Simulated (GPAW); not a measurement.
Consider P (Cmce).

```cif
data_structure
_symmetry_space_group_name_H-M 'P 1'
_symmetry_Int_Tables_number 1
_cell_length_a 5.4980
_cell_length_b 5.4980
_cell_length_c 4.3793
_cell_angle_alpha 90.000
_cell_angle_beta 90.000
_cell_angle_gamma 144.893
_cell_volume 76.13
loop_
_atom_site_label
_atom_site_type_symbol
_atom_site_fract_x
_atom_site_fract_y
_atom_site_fract_z
_atom_site_occupancy
P1 P 0.39838 0.60162 0.41932 1
P2 P 0.10162 0.89838 0.91932 1
P3 P 0.60162 0.39838 0.58068 1
P4 P 0.89838 0.10162 0.08068 1
```

Absorber: atom 1, with 2 P at 2.22 Å and 1 P at 2.24 Å (distorted pyramidal, site symmetry m). Method: GPAW, PBE, excited-electron core hole (neutral cell), 8-atom cell with 5.5 Å between holes, 5×5×5 k points, dipole transitions, Gaussian full width 0.9 eV up to 4 eV, rising linearly to 3.5 eV at 25 eV.

Q: Predict the near-edge structure at the P K edge.

Main maxima up to 24 eV above the zero (height): 1.0 eV (2.85), 5.7 eV (0.85) and 10.8 eV (0.91). A K edge sees empty p states on the absorber. The total-energy difference is 2156.57 eV. One term is added: -15.96 eV, since the hole is spin-paired here and a spin-polarised one costs that much less in the free atom (computed apart). The photon energy is then 2140.61 eV. The functional leaves an error of a few eV in such absolute values.

The P K spectrum (energy from the lowest empty level; intensity scaled to a mean of 1 over the first 20 eV; polarised curves are means over the symmetry-equivalent atoms):

```
E (eV)  isotropic  ε ∥ x  ε ∥ y  ε ∥ z
  -2.0       0.00   0.00   0.00   0.00
  -1.0       0.01   0.01   0.01   0.01
   0.0       1.15   1.29   1.06   1.12
   1.0       2.85   3.34   2.36   2.84
   2.0       1.85   2.04   1.60   1.90
   3.0       1.32   1.33   1.15   1.48
   4.0       0.82   0.89   0.87   0.70
   5.0       0.66   0.59   0.72   0.65
   6.0       0.82   0.75   0.83   0.87
   7.0       0.67   0.58   0.76   0.66
   8.0       0.65   0.65   0.69   0.60
   9.0       0.71   0.77   0.67   0.69
  10.0       0.85   0.79   0.90   0.87
  11.0       0.91   0.86   0.99   0.87
  12.0       0.86   0.87   0.89   0.81
  13.0       0.83   0.86   0.82   0.81
  14.0       0.85   0.91   0.75   0.89
  15.0       0.87   0.88   0.73   0.98
  16.0       0.87   0.88   0.77   0.97
  17.0       0.87   0.89   0.84   0.87
  18.0       0.83   0.85   0.89   0.76
  19.0       0.80   0.82   0.87   0.70
  20.0       0.77   0.81   0.80   0.71
  21.0       0.76   0.80   0.73   0.74
  22.0       0.73   0.76   0.68   0.75
  23.0       0.69   0.69   0.64   0.73
  24.0       0.65   0.64   0.60   0.72
  25.0       0.63   0.62   0.57   0.71
  26.0       0.62   0.61   0.55   0.69
  27.0       0.59   0.59   0.53   0.64
  28.0       0.56   0.57   0.53   0.57
  29.0       0.55   0.56   0.56   0.52
```

The unit cell's mesh shows no gap over 0.35 eV. That is right for a metallic compound; for a small-gap or correlated insulator it would be the fault of the functional or of the assumed magnetic order, and the hole would be screened too well. The holes are only 5.5 Å apart, so the shape is probably not converged with cell size; no larger cell was run here. The mesh is coarse (0.25 Å⁻¹ between points), so small maxima may be mesh ripples. Lifetime broadening is put in by hand, and intensities beyond about 20 eV depend on it and on the partial waves; weight that the partial waves miss at high energy is lost. The structure is a published determination, not relaxed.

Run times and hardware (GPAW, PBE, P, cutoff 430 eV), all on 4 MPI ranks of Intel Xeon Platinum 8488C (Sapphire Rapids), shared host:

| run | atoms | k-mesh | spectrum's k-mesh | empty bands | core hole | wall time |
| --- | --- | --- | --- | --- | --- | --- |
| SCF | 4 | 8×8×6 | – | – | – | 15 s |
| core-level spectrum | 8 | 4×4×4 | 5×5×5 | 94 | XCH | 73 s |

[Banner, clock and machine lines of the logs are left out without a mark of their own.]

[Logs are printed without paths, hosts, clocks, repeated set-up lines and the standing remarks that a program may print on its own settings, such as how far it seeks lower states.]

[Hosts, paths, dates, database ids (printed as entryN), source tags and the programs' standing remarks are cut or masked in the printed files.]

[Lists of maxima count a maximum above −3 eV only where it reaches 4 % of the highest in the window and stands out from its surroundings by 2 % of it (1.5 % where it reaches 55 %); shoulders and weaker maxima are passed over, and of the rest the first, up to two pre-edge ones and the few strongest are named.]
